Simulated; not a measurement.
# Monolayer ZrBr: surface electronic structure, part 3 of 4

Wanted: the bands by layer, the work function or ionisation potential, and valence spectra of monolayer ZrBr.

DFT, PBEsol, plane-wave PAW, default files, scalar-relativistic (the session's first sound run).

So far, work function, upper face (eV): step 3 (relaxation) 3.56.

### Step 4. Layer-resolved bands, DOS and potential (continued)

Regions along c: top from 12.1 to 17.6 Å, middle from 9.0 to 12.1 Å.

States with weight above 0.08 nearest the zero at S of the zone, within the window kept, -6.9 to 2.8 eV (levels that the program groups as degenerate share a row):

| E (eV) | weight, total | weight, top | weight, middle |
| --- | --- | --- | --- |
| -6.89 | 1.00 | 0.47 | 0.05 |
| -5.37 | 1.00 | 0.43 | 0.14 |
| -5.34 | 1.00 | 0.43 | 0.14 |
| -4.48 | 1.00 | 0.47 | 0.06 |
| -4.38 | 1.00 | 0.48 | 0.04 |
| -2.19 | 1.00 | 0.15 | 0.69 |
| -1.19 | 1.00 | 0.10 | 0.80 |
| -1.13 | 1.00 | 0.13 | 0.73 |
| 0.11 | 1.00 | 0.23 | 0.54 |
| 0.81 | 1.00 | 0.17 | 0.65 |

States with weight above 0.08 nearest the zero at Γ of the zone, within the window kept, -6.9 to 2.8 eV (levels that the program groups as degenerate share a row):

| E (eV) | weight, total | weight, top | weight, middle |
| --- | --- | --- | --- |
| -2.28 | 1.00 | 0.18 | 0.65 |
| -1.71 | 1.00 | 0.18 | 0.63 |
| 0.08 | 1.00 | 0.13 | 0.74 |
| 0.13 | 1.00 | 0.13 | 0.74 |
| 0.73 | 1.00 | 0.17 | 0.66 |
| 0.74 | 1.00 | 0.22 | 0.56 |
| 0.76 | 1.00 | 0.18 | 0.63 |
| 1.62 | 1.00 | 0.20 | 0.60 |
| 1.66 | 1.00 | 0.20 | 0.60 |
| 2.71 | 1.00 | 0.44 | 0.07 |

States with weight above 0.08 nearest the zero at N of the zone, within the window kept, -6.9 to 2.8 eV (levels that the program groups as degenerate share a row):

| E (eV) | weight, total | weight, top | weight, middle |
| --- | --- | --- | --- |
| -6.89 | 1.00 | 0.47 | 0.05 |
| -5.37 | 1.00 | 0.43 | 0.14 |
| -5.33 | 1.00 | 0.43 | 0.14 |
| -4.52 | 1.00 | 0.47 | 0.06 |
| -4.42 | 1.00 | 0.48 | 0.04 |
| -2.19 | 1.00 | 0.15 | 0.69 |
| -1.18 | 1.00 | 0.10 | 0.80 |
| -1.11 | 1.00 | 0.14 | 0.73 |
| 0.11 | 1.00 | 0.23 | 0.54 |
| 0.78 | 1.00 | 0.17 | 0.65 |

States with weight above 0.08 nearest the zero at P of the zone, within the window kept, -6.9 to 2.8 eV (levels that the program groups as degenerate share a row):

| E (eV) | weight, total | weight, top | weight, middle |
| --- | --- | --- | --- |
| -6.89 | 1.00 | 0.47 | 0.05 |
| -5.37 | 1.00 | 0.43 | 0.14 |
| -5.33 | 1.00 | 0.43 | 0.14 |
| -4.52 | 1.00 | 0.47 | 0.06 |
| -4.42 | 1.00 | 0.48 | 0.04 |
| -2.19 | 1.00 | 0.15 | 0.69 |
| -1.18 | 1.00 | 0.10 | 0.80 |
| -1.11 | 1.00 | 0.14 | 0.73 |
| 0.11 | 1.00 | 0.23 | 0.54 |
| 0.78 | 1.00 | 0.17 | 0.65 |

The largest force component on a free atom is 0.076 eV/Å. The relaxation held a dispersion term that this run leaves out, so the two needn't agree; the term doesn't enter the levels. At the Fermi level the DOS is 0.80 states/eV a cell, and on the broadened curves Zr 4d holds 94 % of the total there.

### Step 5. With spin–orbit coupling

This step: DFT, PBEsol, plane-wave PAW, default files, with spin-orbit coupling.

Spin–orbit coupling splits and shifts levels of heavy atoms, so the bands are solved again with spinors.

The input, input.yaml:

```yaml
crystal:
  lattice:
    - [3.5312090017, 2.0e-10, 0.0]
    - [1.753472493, 3.0650891064, 0.0]
    - [0.0, 0.0, 21.1012299776]
  atoms:
    - { symbol: Br, position: [0.7797404019, 0.7797404019, 0.6415518987] }
    - { symbol: Zr, position: [0.445805338, 0.445805338, 0.5545199399] }
    - { symbol: Zr, position: [0.111757128, 0.111757128, 0.4454800601] }
    - { symbol: Br, position: [0.7778220641, 0.7778220641, 0.3584481013] }
kpoints:
  mp_grid: { grid: [12, 12, 1] }
  band_path:
    path:
      - [[0.5, 0.0, 0.0], [0.0, 0.0, 0.0], [0.5, 0.5, 0.0]]
      - [[0.5, -0.5, 0.0], [0.0, 0.0, 0.0]]
    npoints: 20
scf:
  occupations: { method: fermi_dirac, width: 0.05 }
  n_extra_bands: 16
hamiltonian:
  xc: pbesol
  pseudopotentials: { kind: paw_fr }
output:
  forces: true
  write_potential: true
  volumetric_format: []
  fatbands: true
magnetization:
  noncollinear: true
  spin_orbit: true
```

The run is started by

```sh
$ dft run input.yaml --threads 2 --pin off --max-ram 4096MiB --backend cpu --events-out ev --progress --plain --runs-dir out
```

Numbers of over 12 decimals in the logs are rounded to 6 here.

Output:

```text
[...]
non-collinear run that drives no moment, with spin-orbit: no starting moment large enough to seed its density (crystal.atoms[].spin), no starting occupations that ask for one, no magnetisation constraint and no magnetic field, so the semilocal B_xc is pinned to zero
Crystal: 4 atoms, lattice volume = 228.389 Å³
Basis set: ecut = 420 eV, 4433 PW (Γ), exchange–correlation on 48×48×288 points (8 copies of the dense FFT grid, shifted against one another)
Bands: 54, of which v1, the nominal top of the filled ones, is band 38 counted from 1 (37 counted from 0)
Symmetry: 4 space group operations + 4 with time reversal
[...]
k-points: 43 of 144
Projection manifold: j_resolved (fully-relativistic pseudo-atomic orbitals)
[...]
SCF iter   1: F=—  HF=-13738.222966 eV  |F-HF|=—  |Δ(HF+E_count)|=         —  Δρ=2.16e-2  dr2=8.01e0  dr2_m=0.00e0 (ungated)  ethr=3.10e-3  |M|=0.00e0 ∫|m|=0.00e0 μB  |m|>n=0.0e0 m-floor=0.0e0 τ_xc=0.0e0  β_m=1.00  ⟨swp⟩=8.2  Hψ=6463  notcnv=0  defer=44
[...]
spin=Noncollinear: LDOS preconditioning applied to the charge; magnetization (m_x, m_y, m_z) channels mix plain (no charge-response kernel on spin).
SCF iter   2: F=—  HF=-13748.395882 eV  |F-HF|=—  |Δ(HF+E_count)|=    1.02e1  Δρ=6.08e-2  dr2=3.23e2  dr2_m=0.00e0 (ungated)  ethr=3.10e-3  |M|=0.00e0 ∫|m|=0.00e0 μB  |m|>n=0.0e0 m-floor=0.0e0 τ_xc=0.0e0  β_m=0.30  ⟨swp⟩=12.2  Hψ=7455  notcnv=0  defer=260  recentre
[...]
SCF iter  11: F=-13736.743217 eV  HF=-13736.743217 eV  |F-HF|=6.24e-9  |Δ(HF+E_count)|=   7.11e-8  Δρ=3.72e-6  dr2=4.82e-8  dr2_m=0.00e0 (ungated)  ethr=2.63e-10  |M|=0.00e0 ∫|m|=0.00e0 μB  |m|>n=0.0e0 m-floor=0.0e0 τ_xc=0.0e0  ⟨swp⟩=23.6  Hψ=12605  notcnv=0
SCF 1 converged in 11 iterations: F = -13736.743217 eV  dr2 = 4.82e-8
[...]
SCF converged after 11 iterations
Magnetization: |M| = 0.0000 μB,  M = (+0.0000, +0.0000, +0.0000) μB
Absolute magnetization: 0.0000 μB (∫|m|)
  site 0: m = (+0.0000, +0.0000, +0.0000) μB, |m| = 0.0000 μB  (R = 1.13 Å)
  site 1: m = (+0.0000, +0.0000, +0.0000) μB, |m| = 0.0000 μB  (R = 1.13 Å)
  site 2: m = (+0.0000, +0.0000, +0.0000) μB, |m| = 0.0000 μB  (R = 1.13 Å)
  site 3: m = (+0.0000, +0.0000, +0.0000) μB, |m| = 0.0000 μB  (R = 1.13 Å)
Free energy (F): -13736.743217 eV
[...]
Internal energy: -13736.737535 eV  (E = F + TS)
E sigma→0 (E₀):  -13736.740376 eV
Entropy (-TS):   -0.005682 eV (-1.420 meV/atom)
Fermi energy:    2.480791 eV
[...]
--- Forces (eV/Å), atoms counted from 1 ---
  atom   1  Br     0.00047667     0.00027646     0.07765034
  atom   2  Zr    -0.00075791    -0.00043958     0.04000627
  atom   3  Zr     0.00075791     0.00043958    -0.04000627
  atom   4  Br    -0.00047667    -0.00027646    -0.07765034
  max |Σ_I F_I| component: 1.39e-17 eV/Å
--- Band table (eV; the first three rows and the last of 43) ---
  k-point 0: bands = [... 34 lower, 0.7759, 0.7759, 2.5572, 2.5572, 2.6229, 2.6229, 3.1726, 3.1726, ... 12 higher]
  k-point 1: bands = [... 34 lower, 0.7997, 0.7997, 2.3615, 2.3615, 2.6118, 2.6118, 3.1990, 3.1990, ... 12 higher]
  k-point 2: bands = [... 34 lower, 0.8312, 0.8312, 1.9683, 1.9683, 2.7073, 2.7073, 3.1892, 3.1892, ... 12 higher]
  k-point 42: bands = [... 34 lower, 1.2975, 1.2975, 1.3668, 1.3668, 2.5906, 2.5906, 3.2695, 3.2695, ... 12 higher]
```

Wall time 3.6 min (2 threads of Arm Neoverse V2, shared host); peak memory 1.3 GiB.

Numbers from this step:

- free energy: -13736.7432 eV
- energy at zero smearing: -13736.7404 eV
- smearing term TS: 0.005682 eV
- Fermi energy: 2.481 eV
- work function, upper face: 3.551 eV
- work function, lower face: 3.551 eV

The electronic bands at the labelled points (eV, zero at the Fermi level; # counts the bands kept):

| point | #13 | #14 | #15 | #16 | #17 | #18 | #19 | #20 |
| --- | --- | --- | --- | --- | --- | --- | --- | --- |
| S | -1.13 | -1.13 | 0.10 | 0.10 | 0.82 | 0.82 | 3.02 | 3.02 |
| halfway | -0.85 | -0.85 | 0.43 | 0.43 | 0.54 | 0.54 | 1.26 | 1.26 |
| Γ | 0.08 | 0.08 | 0.14 | 0.14 | 0.69 | 0.69 | 0.76 | 0.76 |
| halfway | -0.83 | -0.83 | 0.41 | 0.41 | 0.56 | 0.56 | 1.26 | 1.26 |
| N | -1.11 | -1.11 | 0.11 | 0.11 | 0.79 | 0.79 | 3.03 | 3.03 |
| jump to P | -1.11 | -1.11 | 0.11 | 0.11 | 0.79 | 0.79 | 3.03 | 3.03 |
| halfway | -1.16 | -1.16 | 0.92 | 0.92 | 1.26 | 1.26 | 1.43 | 1.43 |
| Γ | 0.08 | 0.08 | 0.14 | 0.14 | 0.69 | 0.69 | 0.76 | 0.76 |

Side by side:

| quantity | this run | base run | difference |
| --- | --- | --- | --- |
| work function, upper face (eV) | 3.5513 | 3.5579 | -0.00660 |
| work function, lower face (eV) | 3.5513 | 3.5579 | -0.00660 |

Of the bands kept, 2 cross the Fermi level on this path (spinor bands, one electron each).

### Step 6. Before relaxation

This step: DFT, PBEsol, plane-wave PAW, default files, scalar-relativistic.

The unrelaxed cell shows how much of the result comes from relaxation.

The input, input.yaml:

```yaml
crystal:
  lattice:
    - [3.531209002, 0.0, 0.0]
    - [1.753472493, 3.065089106, 0.0]
    - [0.0, 0.0, 21.1012299776]
  atoms:
    - { symbol: Br, position: [0.780086543, 0.780086543, 0.644570482] }
    - { symbol: Zr, position: [0.44598728, 0.44598728, 0.555279488] }
    - { symbol: Zr, position: [0.111575186, 0.111575186, 0.444720512] }
    - { symbol: Br, position: [0.777475923, 0.777475923, 0.355429518] }
kpoints:
  mp_grid: { grid: [12, 12, 1] }
scf:
  occupations: { method: fermi_dirac, width: 0.05 }
  n_extra_bands: 8
hamiltonian:
  xc: pbesol
  pseudopotentials: { kind: paw }
output:
  forces: true
  write_potential: true
  volumetric_format: []
  efg: { contact_densities: true }
  dos:
    projected: true
    de: 0.05
    e_range: [-30, 12]
    method: { smearing: { sigma: 0.15, scheme: gaussian } }
  eigenstates:
    kpoints:
      - [0.5, 0.0, 0.0]
      - [0.45833333, 0.0, 0.0]
      - [0.41666667, 0.0, 0.0]
      - [0.375, 0.0, 0.0]
      - [0.33333333, 0.0, 0.0]
      - [0.29166667, 0.0, 0.0]
      # [... 38 more points ...]
      - [0.04545455, -0.04545455, 0.0]
      - [0.02272727, -0.02272727, 0.0]
    e_range: [-8.0, 4.0]
    unfold:
      supercell_matrix: [[1, 0, 0], [0, 1, 0], [0, 0, 1]]
      layers:
        axis: 3
        edges: [0.165867, 0.427715, 0.572285, 0.572759, 0.834133]
```

Output:

```text
[...]
Crystal: 4 atoms, lattice volume = 228.389 Å³
Basis set: ecut = 420 eV, 4433 PW (Γ), exchange–correlation on 48×48×288 points (8 copies of the dense FFT grid, shifted against one another)
Bands: 27, of which v1, the nominal top of the filled ones, is band 19 counted from 1 (18 counted from 0)
Symmetry: 4 space group operations
[...]
k-points: 43 of 144
[...]
SCF iter   1: F=—  HF=-13734.350420 eV  |F-HF|=—  |Δ(HF+E_count)|=         —  Δρ=2.52e-3  dr2=2.04e-2  ethr=1.77e-3  ⟨swp⟩=7.6  Hψ=6501  notcnv=0  defer=5
[...]
SCF iter   7: F=-13734.355033 eV  HF=-13734.355033 eV  |F-HF|=2.62e-8  |Δ(HF+E_count)|=   3.78e-8  Δρ=4.11e-6  dr2=3.44e-8  ethr=2.63e-10  ⟨swp⟩=17.1  Hψ=10271  notcnv=0
SCF 1 converged in 7 iterations: F = -13734.355033 eV  dr2 = 3.44e-8
[...]
WARN: The input density's exchange-correlation potential varies sharply where the density is thin. Do not read a vacuum level from v_tot or v_xc, or from such a field of the output density. On a cell that repeats whose density bears no net charge and no dipole along the vacuum's axis use v_es (v_loc + v_h of the components); under efield.dipole_correction with no amplitude use v_es + v_field, which holds any external [...]
SCF converged after 7 iterations
Free energy (F): -13734.355033 eV
[...]
Internal energy: -13734.348761 eV  (E = F + TS)
E sigma→0 (E₀):  -13734.351897 eV
Entropy (-TS):   -0.006272 eV (-1.568 meV/atom)
Fermi energy:    2.449159 eV
[...]
--- Forces (eV/Å), atoms counted from 1 ---
  atom   1  Br    -0.00295008    -0.00171103    -0.27524302
  atom   2  Zr    -0.00094364    -0.00054731     0.12249587
  atom   3  Zr     0.00094364     0.00054731    -0.12249587
  atom   4  Br     0.00295008     0.00171103     0.27524302
  max |Σ_I F_I| component: 0.00e0 eV/Å
[...]
atom   1  Br V_zz =    +3.624584   η = 0.0925   by run symmetry: allowed
            electrostatic potential = -4901.395929 V   contact ρ = 292714.275791 e/Å³
  atom   2  Zr V_zz =    -1.295224   η = 0.0829   by run symmetry: allowed
            electrostatic potential = -5914.972290 V   contact ρ = 489716.824894 e/Å³
  atom   3  Zr V_zz =    -1.295224   η = 0.0829   by run symmetry: allowed
            electrostatic potential = -5914.972290 V   contact ρ = 489716.824894 e/Å³
  atom   4  Br V_zz =    +3.624584   η = 0.0925   by run symmetry: allowed
            electrostatic potential = -4901.395929 V   contact ρ = 292714.275791 e/Å³
--- Band table (eV; the first three rows and the last of 43) ---
  k-point 0: bands = [... 15 lower, -1.0739, 0.0434, 0.6611, 2.5395, 2.5914, 3.1209, 3.1339, 3.1617, ... 4 higher]
  k-point 1: bands = [... 15 lower, -1.1294, 0.1509, 0.6945, 2.3439, 2.5946, 3.1116, 3.2185, 3.2548, ... 4 higher]
  k-point 2: bands = [... 15 lower, -1.2674, 0.2750, 0.7557, 1.9480, 2.7015, 3.0676, 3.3357, 3.5136, ... 4 higher]
  k-point 42: bands = [... 15 lower, -1.8399, 0.2512, 1.2395, 1.2546, 2.5340, 3.1938, 5.4689, 5.5078, ... 4 higher]
```

Run time: 17 s. Hardware: 2 threads; peak memory 0.62 GiB.

This step gave:

- free energy: -13734.3550 eV
- energy at zero smearing: -13734.3519 eV
- smearing term TS: 0.006272 eV
- Fermi energy: 2.449 eV
- share of occupied states in no projected shell: 0.0081 of the occupied states in the window
- DOS at the Fermi level: 0.8558 states/eV/cell
- work function, upper face: 3.605 eV
- work function, lower face: 3.605 eV

A(k,E), total over k along the path and E. Zero: Fermi level.

Ten even steps from '0' (0.0 eV⁻¹) to '9' (6.4 eV⁻¹), each cell a mean:
```
153211222211244024235300220122
015222100121340001445300022200
001633455434500000011341013355
000144211253000000135447764311
222345787644322223420122355678
222223455322222221000000002345
000002201210000000000000000210
011220000012211000111100022000
542100000000124555444455310000
012322222223320000222223332222
222222222222222222100000122222
000000000000000000000000000001
000000011000000000000000000001
000135799642000000000000002589
445422301423544320000000143320
110003000030011234100002402200
431130000022124445855586123000
124751000026632111253532683100
003324333432410000038534412433
342000122100044234520121000012
210000000000001221000000000000
000000000000000000000000000000
```
Columns: k along the path (Å⁻¹) from 0 to 3.83 (not evenly spaced); rows upwards: E (eV) from -7.7 to 2.76.

Peaks of A(k,E) at the labelled points: for each region the eleven nearest the zero at most, each over 6 % of that point's highest, and the highest may be left out; weight and spread sum the levels within three half widths or 0.3 eV, so near peaks share levels. Peaks of the spectral function, the first 40 of 84 rows:

| point | weight on | E (eV) | A (1/eV) | weight near the peak | rms spread of levels (eV) |
| --- | --- | --- | --- | --- | --- |
| S | total | -6.8 | 7.987 | 2 | 0.001 |
| S | total | -5.28 | 7.554 | 2 | 0.019 |
| S | total | -4.3 | 6.115 | 2 | 0.045 |
| S | total | -2.2 | 4.054 | 1 | 0 |
| S | total | -1.22 | 7.954 | 2 | 0.002 |
| S | total | 0.08 | 4.07 | 1 | 0 |
| S | total | 0.78 | 4.05 | 1 | 0 |
| S | top | -6.8 | 3.797 | 0.951 | 0.001 |
| S | top | -5.28 | 3.283 | 0.869 | 0.019 |
| S | top | -4.28 | 2.908 | 0.953 | 0.045 |
| S | top | -2.2 | 0.611 | 0.149 | 0 |
| S | top | -1.22 | 0.953 | 0.238 | 0.002 |
| S | top | 0.08 | 0.902 | 0.223 | 0 |
| S | top | 0.78 | 0.718 | 0.176 | 0 |
| S | middle | -5.28 | 0.973 | 0.258 | 0.019 |
| S | middle | -2.2 | 2.817 | 0.697 | 0 |
| S | middle | -1.22 | 6.021 | 1.517 | 0.002 |
| S | middle | 0.08 | 2.253 | 0.551 | 0 |
| S | middle | 0.78 | 2.596 | 0.643 | 0 |
| Γ | total | -6.44 | 4.114 | 1 | 0 |
| Γ | total | -6.02 | 4.147 | 1 | 0 |
| Γ | total | -3.58 | 11.15 | 4 | 0.055 |
| Γ | total | -2.4 | 4.122 | 1 | 0 |
| Γ | total | -1.78 | 4.07 | 1 | 0 |
| Γ | total | 0.12 | 7.472 | 2 | 0.026 |
| Γ | total | 0.68 | 11.55 | 3 | 0.017 |
| Γ | total | 1.62 | 7.514 | 2 | 0.023 |
| Γ | total | 2.7 | 4.202 | 1 | 0 |
| Γ | top | -6.44 | 1.494 | 0.361 | 0 |
| Γ | top | -6.02 | 1.748 | 0.424 | 0 |
| Γ | top | -3.58 | 5.138 | 1.843 | 0.055 |
| Γ | top | -2.4 | 0.758 | 0.179 | 0 |
| Γ | top | -1.78 | 0.747 | 0.181 | 0 |
| Γ | top | 0.12 | 0.973 | 0.255 | 0.026 |
| Γ | top | 0.68 | 2.176 | 0.564 | 0.017 |
| Γ | top | 1.62 | 1.503 | 0.399 | 0.023 |
| Γ | top | 2.7 | 1.788 | 0.437 | 0 |
| Γ | middle | -6.44 | 1.114 | 0.275 | 0 |
| Γ | middle | -6.02 | 0.639 | 0.149 | 0 |
| Γ | middle | -3.62 | 0.926 | 0.309 | 0.054 |

The DOS has structure finer than the step of the table below, so its rows give means over 2 eV, whole bins alone (the curve runs from -29.8 to 2.67 eV). Peaks (eV: height): total -27.4: 23.4, -16.7: 7.81, -5.3: 8.65, 0.8: 8.05; Br 4p -6.3: 3.52, -5.3: 7.02, -4.3: 3.38, 0.8: 0.920; Zr 4d -5.3: 1.09, -1.1: 4.59, 0.8: 6.75, 2.1: 3.38; Zr 5s -17.0: 0.350, -5.8: 0.331, -2.1: 1.02, -1.2: 0.498; Zr 5p* -2.0: 0.165, -1.1: 0.390, 0.8: 0.251, 2.1: 0.234.

* holds the states left over by the projection beside any projected weight of its own. DOS against E, zero at the Fermi level; means over each step; values in states/eV/cell:

| E (eV) | total | Br 4p | Zr 4d | Zr 5s | Zr 5p* | Br 4s | Zr 4p |
| --- | --- | --- | --- | --- | --- | --- | --- |
| -28 | 6.00 | 0.0244 | 0.0295 | 0.0222 | 0 | 0.00848 | 5.91 |
| -26 | 0.00368 | 7.7e-6 | 1.0e-5 | 5.4e-6 | 0 | 0 | 0.00365 |
| -24 | 0 | 0 | 0 | 0 | 0 | 0 | 0 |
| -22 | 0 | 0 | 0 | 0 | 0 | 0 | 0 |
| -20 | 0 | 0 | 0 | 0 | 0 | 0 | 0 |
| -18 | 0.413 | 0.00221 | 0.0115 | 0.0475 | 0.00377 | 0.348 | 0 |
| -16 | 1.59 | 0.00681 | 0.0943 | 0.0556 | 0.0112 | 1.42 | 0 |
| -14 | 0 | 0 | 0 | 0 | 0 | 0 | 0 |
| -12 | 0 | 0 | 0 | 0 | 0 | 0 | 0 |
| -10 | 0 | 0 | 0 | 0 | 0 | 0 | 0 |
| -8 | 0.00414 | 0.00345 | 4.1e-4 | 2.3e-4 | 5.0e-5 | 0 | 0 |
| -6 | 4.01 | 3.24 | 0.439 | 0.223 | 0.0477 | 0.0551 | 0 |
| -4 | 1.99 | 1.68 | 0.258 | 0.0238 | 0.0182 | 0.00585 | 0 |
| -2 | 2.56 | 0.261 | 1.81 | 0.356 | 0.115 | 0.0123 | 0 |
| 0 | 2.59 | 0.212 | 2.24 | 0.0399 | 0.0832 | 0.0143 | 0 |

Maxima picked by a test of local sharpness, so broad peaks and shoulders can be missing; peaks within 0.45 eV of a curve's cut are left out. Valence peaks, by row:

| photon energy (eV) | binding energy (eV) | height (% of the maximum within 13 eV) | main shell | its share (%) |
| --- | --- | --- | --- | --- |
| 100 | 27.55 | 115 | Zr 4p | 98.25 |
| 100 | 16.75 | 212 | Br 4s | 98.28 |
| 100 | 5.35 | 100 | Br 4p | 82.61 |
| 100 | 4.4 | 55.98 | Br 4p | 90.55 |
| 100 | 2.05 | 36.88 | Zr 5s | 34.94 |
| 100 | 1.15 | 36.33 | Zr 4d | 49.99 |
| 900 | 27.55 | 234.1 | Zr 4p | 99.49 |
| 900 | 16.75 | 60.41 | Br 4s | 93.3 |
| 900 | 5.3 | 100 | Br 4p | 85.66 |
| 900 | 4.35 | 60.37 | Br 4p | 87.23 |
| 900 | 2 | 49.61 | Zr 4d | 71.88 |
| 900 | 1.15 | 63.94 | Zr 4d | 83.14 |
| 1487 | 27.55 | 262.3 | Zr 4p | 99.56 |
| 1487 | 16.75 | 71.81 | Br 4s | 94.88 |
| 1487 | 5.3 | 100 | Br 4p | 88.14 |
| 1487 | 4.35 | 59.97 | Br 4p | 90.35 |
| 1487 | 2 | 39.51 | Zr 4d | 61.84 |
| 1487 | 1.15 | 48.08 | Zr 4d | 75.76 |
| 5415 | 27.55 | 324.3 | Zr 4p | 99.49 |
| 5415 | 16.75 | 164.9 | Br 4s | 97.58 |
| 5415 | 5.35 | 100 | Br 4p | 86.78 |
| 5415 | 4.4 | 57.27 | Br 4p | 92.99 |
| 5415 | 2.05 | 29.78 | Br 4p | 35.76 |
| 5415 | 1.15 | 27.63 | Zr 4d | 40.28 |

(Continued in part 4 of 4.)

[Logs are printed without paths, hosts, clocks, repeated set-up lines and the standing remarks that a program may print on its own settings, such as how far it seeks lower states.]

[Hosts, paths, dates, database ids (printed as entryN), source tags and the programs' standing remarks are cut or masked in the printed files.]

[Maps of the electrostatic potential energy from the program leave out the sawtooth potential of an applied field or a dipole correction, so their vacuum need not be flat; work functions include it.]
